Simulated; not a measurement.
# SiC (F-43m): V_C, q = 0, part 2 of 2

One charge state (0) of a vacancy in SiC (F-43m), run in a cell of 64 host atoms with 1 C taken out.

Plane-wave PAW DFT, r2SCAN; relaxation and single points of a defect supercell.

So far: Starting point; Relaxing the atoms, r2SCAN.

**3. Single point**

Level of this step: plane-wave PAW DFT, r2SCAN; single point of a neutral defect supercell on the structure relaxed with r2SCAN; PAW set soft_1.

Defect states can disperse in a cell of this size, so the energy is taken again at a 2×2×2 shifted mesh, on the relaxed structure. This run also reports how far each state near the gap is spread.

The sampling is now a 2×2×2 shifted mesh.

Input file q0.point/input.yaml:

```yaml
crystal:
  checkpoint: "../q0.relax.run"
  host: checkpoint
basis:
  ecutwfc: 500
  xc_grid: 2
hamiltonian:
  xc: r2scan
  pseudopotentials: { kind: paw, paw: { folder: soft_1 } }
kpoints:
  mp_grid: { grid: [2, 2, 2], shift: [0.5, 0.5, 0.5] }
scf:
  occupations: { method: fermi_dirac, width: 0.01 }
  max_iter: 80
output:
  forces: true
  eigenvalues: true
  charged_corrections:
    epsilon: 7.06
    static_epsilon: 10.43
    defect_position: [0.375, 0.375, 0.375]
  eigenstates: { localisation: true }
  populations: true
  band_densities: [{ bands: [v1, v1] }, { bands: [c1, c1] }]
  write_density: true
  write_potential: true
  volumetric_format: npy
  elf: true
checkpoint:
  read: "../q0.relax.run"
  write: "../q0.point.run"
  compress: false
  write_wavefunctions: false
  write_every: 100000
```

The run is started by

```console
dft run input.yaml --threads 8 --pin off --max-ram 15073MiB --backend cpu --events-out ev --progress --plain --runs-dir out
```

Numbers of over 12 decimals in the logs are rounded to 6 here.

What it wrote:

```text
[...]
crystal.checkpoint: the structure is that of <dir>, a `relax` run, at its step 8: its result, under r2scan at a charge of 0 e; 63 atoms read, 0 with a starting moment; crystal.structure_sha256 for this input is
[...]
Crystal: 63 atoms, lattice volume = 661.501 Å³
Basis set: ecut = 500 eV, 16831 PW (Γ), exchange–correlation on 128×128×128 points (8 copies of the dense FFT grid, shifted against one another)
Bands: 189, of which v1, the nominal top of the filled ones, is band 126 counted from 1 (125 counted from 0)
Symmetry: 1 space group operations
[...]
k-points: 4 of 8 (time reversal used)
[...]
SCF iter   6: F=-28265.886286 eV  HF=-28265.886286 eV  |F-HF|=3.08e-8  |Δ(HF+E_count)|=   6.30e-7  Δρ=3.41e-6  dr2=9.21e-8  dr2_τ=8.43e-9  ethr=3.97e-11  ⟨swp⟩=19.5  Hψ=6839  notcnv=0
SCF 1 converged in 6 iterations: F = -28265.886286 eV  dr2 = 9.21e-8
[...]
SCF converged after 6 iterations
Free energy (F): -28265.886286 eV
[...]
Internal energy: -28265.886286 eV  (E = F + TS)
E sigma→0 (E₀):  -28265.886286 eV
Fermi energy:    11.054620 eV
[...]
--- Forces (eV/Å), atoms counted from 1 ---
  atom   1  Si    -0.02981318    -0.02845614     0.03858365
  atom   2  Si    -0.08084957    -0.03164226     0.02709639
  [... 3 atoms left out ...]
  atom   6  C      0.06181509     0.06573915     0.10769974
  [... 4 atoms left out ...]
  atom  11  Si     0.29450616     0.16120401     0.02305886
  [... 1 atom left out ...]
  atom  13  C     -0.01034274     0.04707689     0.02372081
  [... 4 atoms left out ...]
  atom  18  Si    -0.09388247    -0.09970979    -0.17492327
  [... 1 atom left out ...]
  atom  20  C     -0.04954567    -0.04178167    -0.15584370
  [... 1 atom left out ...]
  atom  22  C     -0.04131756    -0.05161291    -0.15167641
  [... 10 atoms left out ...]
  atom  33  Si     0.15286594     0.28716342     0.02906265
  [... 3 atoms left out ...]
  atom  37  C      0.04732064    -0.00966653     0.02384721
  [... 7 atoms left out ...]
  atom  45  C     -0.02646711    -0.02862558    -0.05455671
  [... 10 atoms left out ...]
  atom  56  Si    -0.02465005    -0.02464152     0.10765159
  [... 7 atoms left out ...]
  max |Σ_I F_I| component: 3.15e-3 eV/Å
--- Band table (eV) ---
[...]
[... further k-points left out ...]
--- Löwdin populations: 63 sites ---
  site symbol       q [e]
     0     Si      2.9476
     1     Si      2.9487
  [... 3 atoms left out ...]
     5      C      4.9268
  [... 4 atoms left out ...]
    10     Si      3.2628
  [... 1 atom left out ...]
    12      C      4.9268
  [... 4 atoms left out ...]
    17     Si      3.2632
  [... 1 atom left out ...]
    19      C      4.9579
  [... 1 atom left out ...]
    21      C      4.9578
  [... 10 atoms left out ...]
    32     Si      3.2629
  [... 3 atoms left out ...]
    36      C      4.9268
  [... 7 atoms left out ...]
    44      C      4.9275
  [... 10 atoms left out ...]
    55     Si      3.2694
  [... 7 atoms left out ...]
  spilling = 0.010228 (of n_electrons = 252.000000)
--- Band densities, each state counted as filled ---
  window                                       electrons  max residual (eV)  cut levels
  bands: [v1, v1]                               2.000000             1.2e-9           0
  bands: [c1, c1]                               2.000000             2.6e-4           0
```

Wall time 53 s (8 threads of Arm Neoverse N1, shared host); peak memory 3.1 GiB; 6.8 min of CPU time.

Under r2SCAN at a 2×2×2 shifted mesh the largest force component on this structure is 0.29 eV/Å, so it isn't at rest in these settings.

States next to the filling edge at the first k-point, on the run's own zero (eigenstates.tsv). The participation number counts the atoms that a state is spread over, of 63; bands count from 0.

```csv
spin,band,energy (eV),occupation,participation,largest share on,share
both,120,8.463,2.00,31.7,C63,0.09
both,121,8.497,2.00,34.4,C63,0.09
both,122,8.651,2.00,43.1,C13,0.04
both,123,8.906,2.00,41.4,C45,0.05
both,124,8.952,2.00,41.2,C47,0.05
both,125,10.470,2.00,13.3,Si56,0.17
both,126,11.657,0.00,26.7,Si18,0.11
both,127,11.880,0.00,40.3,Si33,0.07
both,128,11.927,0.00,40.3,Si18,0.09
both,129,12.183,0.00,17.8,Si11,0.15
both,130,12.243,0.00,46.8,Si18,0.07
```

Under r2SCAN at the first k-point of a 2×2×2 shifted mesh, the highest filled state is spread over 13 of 63 atoms, and the lowest empty one, 1.19 eV above it, is spread over 27 of 63 atoms.

Valence electrons by atom (Löwdin), nearest atoms first, with the excess over far atoms of the same element, which can also hold differences between inequivalent host sites (the log counts sites from 0):

```csv
atom,distance from the centre (Å),electrons,excess
Si18,1.80,3.263,0.315
Si56,1.87,3.269,0.321
Si33,1.87,3.263,0.314
Si11,1.87,3.263,0.314
C45,2.97,4.927,-0.042
C6,2.97,4.927,-0.043
C13,2.98,4.927,-0.043
C37,2.98,4.927,-0.043
```

Smooth density of the highest filled band in the ac plane at fractional y = 0.375, through the centre, with atoms of C within 0.45 Å of it.

Values in units of 1e-3 Å⁻³, 13 rows by 16 columns, each cell a mean:
```
0.4 0.3 0.1 0.0 0.0 0.1 0.1 0.1 0.0 0.1 0.4 0.6 0.5 0.9 0.8 0.5
0.2 0.2 0.1 0.0 0.1 0.2 0.2 0.1 0.0 0.1 0.2 0.2 0.5 2.0 2.0 0.8
0.6 0.6 0.3 0.0 0.0 0.1 0.1 0.1 0.0 0.1 0.4 0.6 0.3 0.7 1.1 0.5
1.5 1.6 0.5 0.1 0.0 0.0 0.0 0.0 0.1 0.2 1.1 1.6 0.8 0.2 0.2 0.6
0.9 2.3 3.6 1.0 0.1 0.1 0.2 0.1 0.5 2.8 3.1 1.2 0.6 0.2 0.2 0.4
0.2 1.1 3.2 1.0 0.8 1.0 1.1 1.1 0.7 2.5 1.9 0.2 0.1 0.1 0.1 0.1
0.1 0.2 0.4 1.9 4.2 3.1 2.8 4.3 2.4 0.5 0.2 0.1 0.0 0.0 0.1 0.0
0.0 0.1 0.7 2.6 4.4 3.2 2.5 3.6 2.5 0.8 0.1 0.0 0.0 0.1 0.2 0.1
0.0 0.1 0.4 1.3 2.3 2.3 2.8 3.6 2.2 0.7 0.1 0.0 0.0 0.1 0.2 0.1
0.0 0.1 0.5 1.0 1.8 2.1 3.6 4.9 2.3 0.4 0.2 0.1 0.0 0.0 0.0 0.0
0.2 1.0 3.8 1.9 0.7 0.9 1.6 1.5 0.8 2.8 1.9 0.2 0.1 0.1 0.0 0.1
0.5 1.8 3.7 1.0 0.1 0.2 0.3 0.1 0.6 2.8 3.1 1.4 0.7 0.3 0.2 0.3
0.7 0.7 0.3 0.1 0.0 0.0 0.0 0.0 0.1 0.3 1.0 1.6 0.9 0.3 0.2 0.4
```
Columns run along a (8.7 Å), rows up along c (8.7 Å). Atoms in or near the plane, at fractional coordinates: C at (0.13, 0.13), C at (0.13, 0.62), C at (0.37, 0.87), C at (0.62, 0.13), C at (0.87, 0.37), C at (0.62, 0.62), C at (0.87, 0.87).

Smooth density of the lowest empty band in the ac plane at fractional y = 0.375, through the centre, with atoms of C within 0.45 Å of it.

Values in units of 1e-2 Å⁻³, 13 rows by 16 columns, each cell a mean:
```
0.9 1.0 0.6 0.3 0.1 0.1 0.1 0.1 0.1 0.4 0.8 1.1 0.5 0.3 0.4 0.3
0.4 0.8 0.7 0.3 0.1 0.2 0.2 0.1 0.1 0.5 0.8 0.6 0.1 0.7 1.1 0.2
1.0 1.1 0.6 0.2 0.1 0.1 0.1 0.1 0.2 0.4 0.8 1.0 0.5 0.3 0.3 0.3
1.5 1.0 0.3 0.1 0.1 0.1 0.1 0.1 0.1 0.1 0.5 1.2 1.2 0.6 0.5 1.0
0.6 0.4 0.8 0.7 0.1 0.5 0.6 0.2 0.2 0.8 0.3 0.4 0.8 0.8 0.8 0.8
0.1 0.6 1.7 0.5 0.8 1.7 1.8 1.1 0.3 1.1 0.7 0.1 0.2 0.4 0.4 0.3
0.1 0.1 0.3 1.3 3.0 3.0 2.7 2.7 1.5 0.4 0.1 0.1 0.1 0.1 0.1 0.1
0.1 0.4 1.3 3.1 3.6 1.7 1.0 2.3 2.6 1.3 0.5 0.2 0.0 0.1 0.2 0.1
0.1 0.4 1.2 2.9 3.5 1.8 1.3 2.7 2.8 1.3 0.5 0.2 0.0 0.1 0.1 0.1
0.1 0.1 0.3 1.0 2.8 3.5 3.6 3.5 1.7 0.4 0.2 0.1 0.1 0.1 0.1 0.1
0.2 0.6 1.8 0.6 0.8 2.1 2.4 1.5 0.3 1.5 0.9 0.1 0.3 0.4 0.4 0.4
0.7 0.4 0.9 0.8 0.2 0.6 0.7 0.3 0.3 1.1 0.5 0.6 0.9 0.9 0.8 0.9
1.4 0.9 0.3 0.1 0.1 0.2 0.2 0.1 0.1 0.2 0.6 1.4 1.3 0.7 0.5 1.0
```
Columns run along a (8.7 Å), rows up along c (8.7 Å). Atoms in or near the plane, at fractional coordinates: C at (0.13, 0.13), C at (0.13, 0.62), C at (0.37, 0.87), C at (0.62, 0.13), C at (0.87, 0.37), C at (0.62, 0.62), C at (0.87, 0.87).

Valence density in the ac plane at fractional y = 0.375, through the centre, with atoms of C within 0.45 Å of it. It is the smooth field of the valence electrons, not physical close to the nuclei.

Ten even steps from '0' (0.1 e/Å³) to '9' (1.6 e/Å³), each cell a mean:
```
100000123432100000123432
100000258863100000248863
100000269984100000269984
100000259983100000259983
100000136652100000135642
111111112221111111112221
123332100001123321100000
136863100000257752100000
259994100000279973100000
259984100000269973100000
136753100000246752100000
122221100000122221111111
100000000000000001123432
100000000000000000258863
100000000000000000269984
100000000000000000269983
100000000000000000135652
111111000000111111112221
124542100000134432100000
148974100000258963100000
259995100000279983100000
147984100000269963100000
124542100000235532100000
111211111111112211111111
```
Columns run along a (8.7 Å), rows up along c (8.7 Å). Atoms in or near the plane, at fractional coordinates: C at (0.13, 0.13), C at (0.13, 0.62), C at (0.37, 0.87), C at (0.62, 0.13), C at (0.87, 0.37), C at (0.62, 0.62), C at (0.87, 0.87).

**4. Outcome**

- charge: 0
- total moment: none, the run has no spin polarisation
- energy gained in the first finished relaxation of this state as set up: 2.63 eV, from the randomly displaced start
- largest displacement from the ideal sites: 0.22 Å
- atoms nearest to the centre: Si 1.80, Si 1.87, Si 1.87, Si 1.87, C 2.97, C 2.97, C 2.98, C 2.98 Å
- highest filled state at the first k-point: spread over 13 of 63 atoms
- lowest empty state at the first k-point: 1.19 eV above it, spread over 27 of 63 atoms

In words: At charge 0 the cell relaxes by 2.63 eV from its start (a figure that depends in part on that start) in its first finished relaxation; after the last one (r2SCAN) atoms stand up to 0.22 Å from the ideal sites; at the first k-point the highest filled state is spread over 13 of 63 atoms and the lowest empty one lies 1.19 eV above it. place-levels (r2SCAN) holds charge 0 at 0 μB, and puts (+1/0) at 1.51 eV and (0/−1) at 2.04 eV (with band filling) above the valence top, with a gap of 1.69 eV. The energy fell by 2.631 eV from the randomly displaced start; against the sites as typed, Si18 ends farthest off, by 0.22 Å, once the mean shift is taken out. Keep in mind: the images are only 8.7 Å apart; r2SCAN makes the gap too small and tends to spread out bound carriers; force components of up to 0.29 eV/Å remain in a run at the final settings.

[Logs are printed without paths, hosts, clocks, repeated set-up lines and the standing remarks that a program may print on its own settings, such as how far it seeks lower states.]

[Hosts, paths, dates, database ids (printed as entryN), source tags and the programs' standing remarks are cut or masked in the printed files.]

[A defect's name tells the site on which it was built; relaxed atoms can leave that site.]

[For some hosts the program warned that the k-mesh of the response run may be too coarse for force constants and the static dielectric constant; such warnings are not shown here.]
